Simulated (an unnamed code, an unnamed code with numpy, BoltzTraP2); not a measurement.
## SnSe: |S| of electrons against n = N_ionised, fitted and tested on a withheld row

The database entry behind the starting cell differs from later determinations by our own check (an axis about 0.9 % long against later determinations), so it need not match the best structure at ambient conditions.

System: SnSe, 4 Sn and 4 Se in the cell, space group Pnma. Cell as run: a = 11.420, b = 4.190, c = 4.460 Å, angles 90.0, 90.0, 90.0°, 8 atoms. From the study “What limits the mobility in SnSe”.

Method: DFT PBEsol, scalar-relativistic, plane waves, PAW (unnamed code). Settings shared by all rows: cutoff 420 eV. The continuum model cannot tell whether a carrier traps itself on a few atoms, as holes do in many halides and oxides. Two models stand side by side: the polaron model dresses the carrier and counts polar modes alone, while the relaxation-time model keeps the bare mass and adds acoustic and impurity scattering, so their mobilities need not agree. Hellwarth's formula also reads low where kT is well under the phonon energy, by about 3kT/2ħω. These are closed-form models on parabolic, isotropic bands, good for trends.

Parabolic valleys; elastic rates added, polar scattering with in-scattering (Rode's ladder).

Results; the value marked ? is withheld:

```csv
n = N_ionised (cm⁻³),|S| of electrons (μV/K)
1.000e15,1037
1.000e16,839
1.000e17,?
1.000e18,448
1.000e19,264
1.000e20,103
```

**Question.** Choose a law, fit it, and give the withheld |S| of electrons (n = N_ionised = 1.000e17 cm⁻³).

**Law.** For a non-degenerate semiconductor the Seebeck coefficient moves by (k/e) ln 10 = 198 μV/K for each decade of carriers, a straight line in log10 n. Only rows with |S| over 200 μV/K (a picked bound, near the onset of degeneracy) and past any maximum of |S| are used. In symbols, S = c0 + c1 log10 n, with |S| of electrons in μV/K.

**Fit.** Least squares on 4 rows: the means are 17 for log10 n and 647 for the value; the sums about the means are Sxx = 10 and Sxy = -1937. So c1 = Sxy/Sxx = -193.7 and c0 = 647 − c1 × 17 = 3939.9.

```csv
n = N_ionised (cm⁻³),log10 n,computed,fit,computed − fit
1.000e15,15,1037,1034.4,2.6
1.000e16,16,839,840.7,-1.7
1.000e18,18,448,453.3,-5.3
1.000e19,19,264,259.6,4.4
```

The slope is -194 μV/K a decade, 98 % of the non-degenerate 198.

**Prediction.** At n = N_ionised = 1.000e17 cm⁻³, log10 n = 17, so the law predicts 647.0 μV/K. The computed value is 642 μV/K, 5.0 below the prediction (0.8 % of it). The row lies between fitted rows, so this is an interpolation. The miss is 1.3 times the rms residual of the fit, 3.8.

Measured cost of this study's runs, whether or not they are used above (PBEsol, SnSe, 8 atoms), all on 4 threads of Arm Neoverse V2, shared host:

| program | run | k-mesh | cutoff | dense mesh | runs | wall time |
| --- | --- | --- | --- | --- | --- | --- |
| unnamed code | SCF | 2×4×4 | 420 eV | – | 1 | 3.6 s |
| unnamed code | relaxation of atoms | 4×6×6 | 420 eV | – | 1 | 64 s |
| unnamed code | SCF, dense-mesh levels and bands, from a saved state | 4×6×6 | 420 eV | 6×12×12 | 1 | 46 s |
| unnamed code | SCF and states at listed k-points, from a saved state | 4×6×6 | 420 eV | – | 3 | 24 to 50 s each |
| BoltzTraP2 | BoltzTraP2 interpolation and integration | – | – | 6×12×12 | 1 | 5.5 s |
| unnamed code | relaxation of atoms and states at listed k-points | 4×8×6 | 420 eV | – | 8 | 42 to 69 s each |
| unnamed code | relaxation of atoms | 4×8×6 | 420 eV | – | 1 | 62 s |
| unnamed code | DFPT phonons | 4×6×6 | 420 eV | – | 1 | 13 min |

Each time is that of one step. Some steps read the files of earlier runs, which need not all be listed here.

[Launcher and loader lines and one remark on files are left out of these logs.]

[Logs are printed without paths, hosts, clocks, repeated set-up lines and the standing remarks that a program may print on its own settings, such as how far it seeks lower states.]

[Hosts, paths, dates, database ids (printed as entryN), source tags and the programs' standing remarks are cut or masked in the printed files.]
